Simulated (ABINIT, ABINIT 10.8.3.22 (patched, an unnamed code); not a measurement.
**A GW run on TlBr (Pm-3m) in ABINIT, with inputs changed**

Aim: change inputs of a GW run on TlBr (Pm-3m) and see what moves.

Calculated with ABINIT 10.8.3.22 (patched build); PBE and many-body steps on it, plane waves.

**1. The structure**

Symmetry: Pm-3m, No. 221, cubic system. Conventional cell: a = 3.980 Å, b = 3.980 Å, c = 3.980 Å, α = 90.00°, β = 90.00°, γ = 90.00°. Nearest to Tl lie 8 Br at 3.45 Å. Nearest to Br lie 8 Tl at 3.45 Å. Farther neighbours and most contacts between anions are not listed.

The cell and positions come from the Crystallography Open Database and are kept as given unless a step says otherwise. Spin-orbit coupling is left out unless a step names it.

**2. Screening, 2×2×2 mesh, 51 bands, screening to 114.3 eV**

This step: ABINIT 10.8.3.22 (patched build); RPA screening on PBE, plane waves, norm-conserving pseudopotentials.

The RPA dielectric matrix is built and inverted for each q.

Contents of run.abi:

```
acell 3*1.0 Angstrom
rprim 
  3.980000000000 0.000000000000 0.000000000000
  0.000000000000 3.980000000000 0.000000000000
  0.000000000000 0.000000000000 3.980000000000
ntypat 2
znucl 81 35
natom 2
typat 1 2
xred 
  0.000000000000 0.000000000000 0.000000000000
  0.500000000000 0.500000000000 0.500000000000
pp_dirpath "pseudos"
pseudos "Tl.upf, Br.upf"
ecut 27
ngkpt 2 2 2
nshiftk 1
shiftk 0 0 0
kptopt 1
chksymbreak 0
istwfk *1
occopt 1
irdwfk 1
optdriver 3
nband 51
ecuteps 4.2
inclvkb 2
awtr 1
symchi 1
indata_prefix "in"
outdata_prefix "out"
tmpdata_prefix "tmp"
```

Launch:

```sh
> abinit run.abi > log
```

What it wrote:

```text
.Version 10.8.3.22 of ABINIT. v10.8.2 released Aug 2026.

 Symmetries : space group Pm -3 m (#221); Bravais cP (primitive cubic)
[... echo of the input left out ...]
== DATASET  1 ==================================================================
-   mpi_nproc: 1, omp_nthreads: -1 (-1 if OMP is not activated)

--- !DatasetInfo
iteration_state: {dtset: 1, }
dimensions: {natom: 2, nkpt: 4, mband: 51, nsppol: 1, nspinor: 1, nspden: 1, mpw: 2897, }
cutoff_energies: {ecut:  27.0, pawecutdg:  -1.0, }
electrons: {nelect:   2.00000000E+01, charge:   0.00000000E+00, occopt:   1.00000000E+00, tsmear:   1.00000000E-02, }

 SCREENING: Calculation of the susceptibility and dielectric matrices

 Based on a program developped by R.W. Godby, V. Olevano, G. Onida, and L. Reining.
 Incorporated in ABINIT by V. Olevano, G.-M. Rignanese, and M. Torrent.
.Using double precision arithmetic ; gwpc =  8

[... cell and pseudopotentials left out ...]
--------------------------------------------------------------------------------

 ==== K-mesh for the wavefunctions ====
 Number of points in the irreducible wedge :     4
[... list of points left out ...]
 Together with 48 symmetry operations and time-reversal symmetry
 yields     8 points in the full Brillouin Zone.

 ==== Q-mesh for the screening function ====
 Number of points in the irreducible wedge :     4
[... list of points left out ...]
 Together with 48 symmetry operations and time-reversal symmetry
 yields     8 points in the full Brillouin Zone.

 setmesh: FFT mesh size selected  =    25x   25x   25
          total number of points  =        15625

 vcoul_init : cutoff-mode = AUXILIARY_FUNCTION
 q-points for optical limit:   1
     1)      0.000010    0.000020    0.000030

- screening: taking advantage of time-reversal symmetry
- Maximum band index for partially occupied states nbvw = 10
- Remaining bands to be divided among processors   nbcw = 41
- Number of bands treated by each node ~41

 Number of electrons calculated from density =   20.0000; Expected =   20.0000
 average of density, n =  0.047009
 r_s =    1.7189
 omega_plasma =   20.9145 [eV]

 calculating chi0 at frequencies [eV] :
  1    0.000000E+00    0.000000E+00
  2    0.000000E+00    2.091451E+01

--------------------------------------------------------------------------------
  q-point number  1        q = ( 0.000000, 0.000000, 0.000000) [r.l.u.]
--------------------------------------------------------------------------------
[... chi0 elements left out ...]
 For q-point:  0.000010 0.000020 0.000030
  dielectric constant =  15.9597
  dielectric constant without local fields =  18.1660

  Average fulfillment of the sum rule on Im[epsilon] for q-point    1 :     61.33  [%]
[... wings left out ...]
  q-point number  2        q = ( 0.500000, 0.000000, 0.000000) [r.l.u.]
--------------------------------------------------------------------------------
[... chi0 elements left out ...]
  Average fulfillment of the sum rule on Im[epsilon] for q-point    2 :     79.92  [%]

 [... 2 further q-points ...]
```

It took 4.7 s on 1 MPI rank of Arm Neoverse V2, shared host; peak memory 0.12 GiB.

This step gave:

- ε∞ with local fields, on this mesh, along the program's q direction: 15.96
- the same without local fields: 18.17
- plasma frequency: 20.91 eV
- plane waves in the screening matrix: 179

Local fields lower ε∞ by 12 %. On a Γ-centred mesh this coarse the value itself is usually too large, while a short band sum pulls it down.

**3. Base**

The self-energy is evaluated for the states that the input lists, and the levels follow from it, in one-shot runs by the linearised quasiparticle equation.

This step: G0W0 on PBE, plane waves, norm-conserving pseudopotentials.

run.abi, as its differences from that of step 2:

```diff
@@ -23,8 +23,17 @@
 irdwfk 1
-optdriver 3
+optdriver 4
 nband 51
+gwcalctyp 0
+ecutsigx 27
+symsigma 1
+nkptgw 2
+kptgw 
+  0.5000000000 0.0000000000 0.0000000000
+  0.0000000000 0.0000000000 0.0000000000
+bdgw 
+  8 13
+  8 12
 ecuteps 4.2
-inclvkb 2
-awtr 1
-symchi 1
+irdscr 1
+ppmodel 1
 indata_prefix "in"
```

Launch:

```sh
> abinit run.abi > log
```

What it wrote:

```text
.Version 10.8.3.22 of ABINIT. v10.8.2 released Aug 2026.

 Symmetries : space group Pm -3 m (#221); Bravais cP (primitive cubic)
[... echo of the input left out ...]
== DATASET  1 ==================================================================
-   mpi_nproc: 1, omp_nthreads: -1 (-1 if OMP is not activated)

--- !DatasetInfo
iteration_state: {dtset: 1, }
dimensions: {natom: 2, nkpt: 4, mband: 51, nsppol: 1, nspinor: 1, nspden: 1, mpw: 2897, }
cutoff_energies: {ecut:  27.0, pawecutdg:  -1.0, }
electrons: {nelect:   2.00000000E+01, charge:   0.00000000E+00, occopt:   1.00000000E+00, tsmear:   1.00000000E-02, }

 SIGMA: Calculation of the GW corrections

 Based on a program developped by R.W. Godby, V. Olevano, G. Onida, and L. Reining.
 Incorporated in ABINIT by V. Olevano, G.-M. Rignanese, and M. Torrent.
.Using double precision arithmetic ; gwpc =  8

[... cell and pseudopotentials left out ...]
--------------------------------------------------------------------------------

 ==== K-mesh for the wavefunctions ====
 Number of points in the irreducible wedge :     4
[... list of points left out ...]
 Together with 48 symmetry operations and time-reversal symmetry
 yields     8 points in the full Brillouin Zone.

 ==== Q-mesh for screening function ====
 Number of points in the irreducible wedge :     4
[... list of points left out ...]
 Together with 48 symmetry operations and time-reversal symmetry
 yields     8 points in the full Brillouin Zone.

 vcoul_init : cutoff-mode = AUXILIARY_FUNCTION
 q-points for optical limit:   1
     1)      0.000010    0.000020    0.000030
 setmesh: FFT mesh size selected  =    36x   36x   36
          total number of points  =        46656

 Number of electrons calculated from density =   20.0000; Expected =   20.0000
 average of density, n =  0.047009
 r_s =    1.7189
 omega_plasma =   20.9145 [eV]

 === KS Band Gaps ===
  >>>> For spin  1
   Minimum direct gap =   1.8632 [eV], located at k-point      :   0.5000  0.0000  0.0000
   Fundamental gap    =   1.8632 [eV], Top of valence bands at :   0.5000  0.0000  0.0000
                                       Bottom of conduction at :   0.5000  0.0000  0.0000
 SIGMA fundamental parameters:
 PLASMON POLE MODEL  1
 number of plane-waves for SigmaX                 2897
 number of plane-waves for SigmaC and W            179
 number of plane-waves for wavefunctions          2897
 number of bands                                    51
 number of independent spin polarizations            1
 number of spinorial components                      1
 number of k-points in IBZ                           4
 number of q-points in IBZ                           4
 number of symmetry operations                      48
 number of k-points in BZ                            8
 number of q-points in BZ                            8
 number of frequencies for dSigma/dE                 9
 frequency step for dSigma/dE [eV]                0.25
 number of omega for Sigma on real axis              0
 max omega for Sigma on real axis  [eV]           0.00
 zcut for avoiding poles [eV]                     0.10

 EPSILON^-1 parameters (SCR file):
 dimension of the eps^-1 matrix on file            179
 dimension of the eps^-1 matrix used               179
 number of plane-waves for wavefunctions          2897
 number of bands                                    51
 number of q-points in IBZ                           4
 number of frequencies                               2
 number of real frequencies                          1
 number of imag frequencies                          1

 matrix elements of self-energy operator (all in [eV])

 Perturbative Calculation

--- !SelfEnergy_ee
iteration_state: {dtset: 1, }
kpoint     : [   0.500,    0.000,    0.000, ]
spin       : 1
KS_gap     :    1.863
QP_gap     :    2.329
Delta_QP_KS:    0.466
data: !SigmaeeData |
     Band     E0 <VxcDFT>   SigX SigC(E0)      Z dSigC/dE  Sig(E)    E-E0       E
        8   1.391 -13.101 -16.613   3.283   0.781  -0.281 -13.279  -0.178   1.213
        9   1.391 -13.101 -16.613   3.283   0.781  -0.281 -13.279  -0.178   1.213
       10   2.190 -13.375 -15.870   2.209   0.793  -0.262 -13.601  -0.226   1.964
       11   4.053  -8.537  -5.207  -3.035   0.815  -0.227  -8.296   0.240   4.294
       12   7.964  -9.384  -5.600  -3.211   0.812  -0.232  -8.919   0.465   8.428
       13   7.964  -9.384  -5.600  -3.211   0.812  -0.232  -8.919   0.465   8.428

--- !SelfEnergy_ee
iteration_state: {dtset: 1, }
kpoint     : [   0.000,    0.000,    0.000, ]
spin       : 1
KS_gap     :    8.318
QP_gap     :    9.145
Delta_QP_KS:    0.827
data: !SigmaeeData |
     Band     E0 <VxcDFT>   SigX SigC(E0)      Z dSigC/dE  Sig(E)    E-E0       E
        8   0.893 -12.426 -16.077   3.278   0.779  -0.283 -12.717  -0.291   0.601
        9   0.893 -12.426 -16.077   3.278   0.779  -0.283 -12.717  -0.291   0.601
       10   0.893 -12.426 -16.077   3.278   0.779  -0.283 -12.717  -0.291   0.601
       11   9.211  -7.982  -3.334  -3.988   0.812  -0.231  -7.446   0.536   9.747
       12   9.211  -7.982  -3.334  -3.988   0.812  -0.231  -7.446   0.536   9.747

== END DATASET(S) ==============================================================
================================================================================

 -outvars: echo values of variables after computation  --------
           etotal      0.0000000000E+00
            nband          51
             nkpt           4
          spgroup         221
 [... the other variables as echoed above ...]

 Calculation completed.
```

The job ended after 5.7 s (1 MPI rank; peak memory 0.14 GiB).

This step gave:

```
G0W0 gap on the points computed              : 2.330 eV
starting gap on the mesh                     : 1.863 eV
k of the valence top                         : 0.5, 0, 0
k of the conduction bottom                   : 0.5, 0, 0
Z at the valence top                         : 0.793
Z at the conduction bottom                   : 0.815
least direct G0W0 gap on the computed points : 2.330 eV
```

The gap on the mesh goes from 1.86 eV to 2.33 eV, a correction of +0.47 eV.

**4. Smaller part of the screening matrix**

run.abi, as its differences from that of step 3:

```diff
@@ -35,3 +35,3 @@
   8 12
-ecuteps 4.2
+ecuteps 2.1
 irdscr 1
```

Launch:

```sh
> abinit run.abi > log
```

What it wrote:

```text
.Version 10.8.3.22 of ABINIT. v10.8.2 released Aug 2026.

 Symmetries : space group Pm -3 m (#221); Bravais cP (primitive cubic)
[... echo of the input left out ...]
== DATASET  1 ==================================================================
-   mpi_nproc: 1, omp_nthreads: -1 (-1 if OMP is not activated)

--- !DatasetInfo
iteration_state: {dtset: 1, }
dimensions: {natom: 2, nkpt: 4, mband: 51, nsppol: 1, nspinor: 1, nspden: 1, mpw: 2897, }
cutoff_energies: {ecut:  27.0, pawecutdg:  -1.0, }
electrons: {nelect:   2.00000000E+01, charge:   0.00000000E+00, occopt:   1.00000000E+00, tsmear:   1.00000000E-02, }

 SIGMA: Calculation of the GW corrections

 Based on a program developped by R.W. Godby, V. Olevano, G. Onida, and L. Reining.
 Incorporated in ABINIT by V. Olevano, G.-M. Rignanese, and M. Torrent.
.Using double precision arithmetic ; gwpc =  8

[... cell and pseudopotentials left out ...]
--------------------------------------------------------------------------------

 ==== K-mesh for the wavefunctions ====
 Number of points in the irreducible wedge :     4
[... list of points left out ...]
 Together with 48 symmetry operations and time-reversal symmetry
 yields     8 points in the full Brillouin Zone.

 ==== Q-mesh for screening function ====
 Number of points in the irreducible wedge :     4
[... list of points left out ...]
 Together with 48 symmetry operations and time-reversal symmetry
 yields     8 points in the full Brillouin Zone.

 vcoul_init : cutoff-mode = AUXILIARY_FUNCTION
 q-points for optical limit:   1
     1)      0.000010    0.000020    0.000030
 setmesh: FFT mesh size selected  =    36x   36x   36
          total number of points  =        46656

 Number of electrons calculated from density =   20.0000; Expected =   20.0000
[...]
number of omega for Sigma on real axis              0
 max omega for Sigma on real axis  [eV]           0.00
 zcut for avoiding poles [eV]                     0.10

 EPSILON^-1 parameters (SCR file):
 dimension of the eps^-1 matrix on file            179
 dimension of the eps^-1 matrix used                81
 number of plane-waves for wavefunctions          2897
 number of bands                                    51
 number of q-points in IBZ                           4
 number of frequencies                               2
 number of real frequencies                          1
 number of imag frequencies                          1

 matrix elements of self-energy operator (all in [eV])

 Perturbative Calculation

--- !SelfEnergy_ee
iteration_state: {dtset: 1, }
kpoint     : [   0.500,    0.000,    0.000, ]
spin       : 1
KS_gap     :    1.863
QP_gap     :    2.287
Delta_QP_KS:    0.423
data: !SigmaeeData |
     Band     E0 <VxcDFT>   SigX SigC(E0)      Z dSigC/dE  Sig(E)    E-E0       E
        8   1.391 -13.101 -16.613   3.283   0.784  -0.275 -13.280  -0.179   1.212
        9   1.391 -13.101 -16.613   3.283   0.784  -0.275 -13.280  -0.179   1.212
       10   2.190 -13.375 -15.870   2.233   0.796  -0.257 -13.583  -0.208   1.983
[...]
--- !SelfEnergy_ee
iteration_state: {dtset: 1, }
kpoint     : [   0.000,    0.000,    0.000, ]
spin       : 1
KS_gap     :    8.318
QP_gap     :    9.128
Delta_QP_KS:    0.810
data: !SigmaeeData |
     Band     E0 <VxcDFT>   SigX SigC(E0)      Z dSigC/dE  Sig(E)    E-E0       E
[...]
11   9.211  -7.982  -3.334  -4.015   0.813  -0.230  -7.467   0.515   9.725
       12   9.211  -7.982  -3.334  -4.015   0.813  -0.230  -7.467   0.515   9.725

== END DATASET(S) ==============================================================
================================================================================

 -outvars: echo values of variables after computation  --------
           etotal      0.0000000000E+00
            nband          51
             nkpt           4
          spgroup         221
 [... the other variables as echoed above ...]

 Calculation completed.
```

Wall time 3.6 s (1 MPI rank); peak memory 0.12 GiB.

Numbers from this step:

* G0W0 gap on the points computed: 2.286 eV
* starting gap on the mesh: 1.863 eV
* k of the valence top: 0.5, 0, 0
* k of the conduction bottom: 0.5, 0, 0
* Z at the valence top: 0.796
* Z at the conduction bottom: 0.816
* least direct G0W0 gap on the computed points: 2.286 eV

(Part 1 of 2 ends here.)

[Paths, hosts, dates, memory and timing lines, banners, echoed tables and standing remarks are left out of the program output.]

[Logs are printed without paths, hosts, clocks, repeated set-up lines and the standing remarks that a program may print on its own settings, such as how far it seeks lower states.]

[Runs of the session that timed out or met a known fault of the program may be left out.]

[Hosts, paths, dates, database ids (printed as entryN), source tags and the programs' standing remarks are cut or masked in the printed files.]

[G0W0 gaps are taken among the corrected bands and points alone; a level outside them can change the order at an edge.]

[Where the unnamed code stands beside ABINIT at settings called matched, ABINIT's density can come from a denser mesh and the files from another edition; pairs whose starting gaps differed by over 0.03 eV were left out, so agreement reads better than it is.]
